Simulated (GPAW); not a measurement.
# Cost against accuracy in the optics of CaF2 (Fluorite), part 2 of 2

How far do the settings move the optical read-outs of CaF2 (Fluorite)?

GPAW 26.7.0; DFT, PBE, plane-wave PAW (GPAW data sets), scalar-relativistic, RPA, optical limit.

So far. Step 6 (ALDA kernel): The Im ε (base run) has its highest peak at 10.7 eV.  Step 7 (ALDA kernel with scissors of 0.5 eV): ε∞ goes from 2.16 to 2.20 and the main peak goes from 10.7 to 10.9 eV, at about the same cost with the bands' step included (this step alone took 13 s, against 11 s). Kernel and scissors change together here, so their effects are mixed.

## Step 8: ALDA kernel with scissors of 1 eV

Level of this step: DFT, PBE, plane-wave PAW (GPAW data sets), scalar-relativistic, linear-response TDDFT with the ALDA kernel, optical limit (GPAW).

Input file df.py:

```python
from gpaw.response.df import DielectricFunction

df = DielectricFunction('full.gpw', frequencies={'type': 'nonlinear', 'domega0': 0.03, 'omega2': 8},
                        ecut=70,
                        eta=0.12,
                        nbands=37,
                        eshift=1,
                        txt='df.txt')
for direction in ['x']:
    df.get_dielectric_function(xc='ALDA', direction=direction, filename=f'df_{direction}.csv')
```

Launch:

```console
$ OMP_NUM_THREADS=1 python df.py
```

The program printed:

```text
Using integrator: PointIntegrator
NonLinearFrequencyDescriptor(from 0.000 to 77.231 eV, 516 points)
Nonperiodic BCs:  [False False False]
Using integrator: PointIntegrator
NonLinearFrequencyDescriptor(from 0.000 to 77.231 eV, 516 points)
Nonperiodic BCs:  [False False False]

Calculating chi0 body with:
    Ground state adapter containing:
    Number of spins: 1
    Number of kpoints: 1000
    Number of irreducible kpoints: 47
    Number of completely occupied states: 12
    Number of partially occupied states: 12

    Linear response parametrization:
    q_c: [0.0, 0.0, 0.0]
[...]
Calculating chi0 optical extensions with:
    Ground state adapter containing:
    Number of spins: 1
    Number of kpoints: 1000
    Number of irreducible kpoints: 47
    Number of completely occupied states: 12
    Number of partially occupied states: 12

    Linear response parametrization:
    Number of frequency points: 516
    Planewave cutoff: 70.0
    Number of bands: 37
    Number of planewaves: 59
    Broadening (eta): 0.12
Integrating chi0 head and wings.

Symmetries of q_c:
    Direct symmetries (Uq -> q): 48
    Indirect symmetries (TUq -> q): 0
In total 48 allowed symmetries.

47 groups of equivalent kpoints. 95.3% reduction.

Integral kind: spectral function wings
```

It took 12 s on 1 thread of Arm Neoverse V1, shared host; peak memory 0.55 GiB.

Read-outs, printed or worked out from the files:

```
electronic dielectric constant ε∞, mean over x, y and z (by symmetry where fewer were run) : 2.159
main peak of Im epsilon, first axis                                                        : 11.44 eV
```

The runs together. Table of Im ε by photon energy; read off at these points:

```
photon energy (eV)  base run  ALDA kernel with scissors of 1 eV
              0.00         0                                  0
              0.50    8.5e-4                             7.1e-4
              1.00   0.00171                            0.00144
              1.50   0.00263                            0.00220
              2.00   0.00362                            0.00301
              2.50   0.00471                            0.00389
              3.00   0.00596                            0.00487
              3.50   0.00742                            0.00598
              4.00   0.00917                            0.00727
              4.50    0.0113                            0.00881
              5.00    0.0141                             0.0107
              5.50    0.0179                             0.0130
              6.00    0.0233                             0.0161
              6.50    0.0317                             0.0202
              7.00    0.0482                             0.0262
              7.50     0.127                             0.0356
              8.00     0.349                             0.0543
              8.50     0.666                              0.143
              9.00     0.742                              0.398
              9.50      1.71                              0.767
             10.00      3.69                              0.878
             10.50      4.18                               1.95
             10.74      4.22                               3.34
             11.00      3.25                               4.18
             11.50      2.48                               4.66
             12.00      2.06                               3.34
             12.50      1.42                               2.59
             13.00     0.718                               2.07
             13.50     0.344                               1.31
```

ε∞ stays at 2.16 and the main peak goes from 10.7 to 11.4 eV, at about the same cost with the bands' step included (this step alone took 12 s, against 11 s). Kernel and scissors change together here, so their effects are mixed.

## Step 9: Runs side by side

Times include the step that made the bands; memory is that of the last step alone.

Times are for 1 thread of Arm Neoverse V1, shared host. Results by setting:

```
no.                                  run  electronic dielectric constant ε∞, mean over x, y and z (by symmetry where fewer were run)  time  memory (GiB)
  1             dielectric function, RPA                                                                                       2.160  73 s          0.28
  2                     scissors of 2 eV                                                                                       2.019  73 s          0.28
  3                     scissors of 3 eV                                                                                       1.963  73 s          0.28
  4                          ALDA kernel                                                                                       2.242  74 s          0.55
  5  ALDA kernel with scissors of 0.5 eV                                                                                       2.199  74 s          0.55
  6    ALDA kernel with scissors of 1 eV                                                                                       2.159  74 s          0.55
```

## Step 10: What came out

```yaml
electronic_dielectric_constant_eps_infinity_mean_over_x_y_and_z_by_symmetry_where_fewer_were_run_rpa: 2.16
main_peak_of_im_epsilon_first_axis: 10.7 eV
```

**Reading.** ε∞ moves most in “scissors of 3 eV” (-9 %), “scissors of 2 eV” (-7 %) and “ALDA kernel” (+4 %). It changes by under 1 % in “ALDA kernel with scissors of 1 eV”. On the mesh the gap is 7.28 eV and the least direct gap 7.54 eV, so on this mesh the band edges lie at different points. Across the runs of step 9 the electronic dielectric constant ε∞, mean over x, y and z (by symmetry where fewer were run) runs from 1.96 (scissors of 3 eV) to 2.24 (ALDA kernel). In the base spectrum excitons and phonon-assisted transitions are missing; PBE gaps are as a rule too small, which pulls the onset down and ε∞ up. The sum runs over mesh points, so small or evenly spaced maxima can still be ripples of the mesh. In this version of GPAW the matrix elements of the optical limit are incomplete, which can lower ε − 1 by up to a tenth where first-row anions or d states rule, and shift it by more in d metals.

[Machine, clock and banner lines and Python warnings are left out of the logs.]

[Logs are printed without paths, hosts, clocks, repeated set-up lines and the standing remarks that a program may print on its own settings, such as how far it seeks lower states.]

[Hosts, paths, dates, database ids (printed as entryN), source tags and the programs' standing remarks are cut or masked in the printed files.]
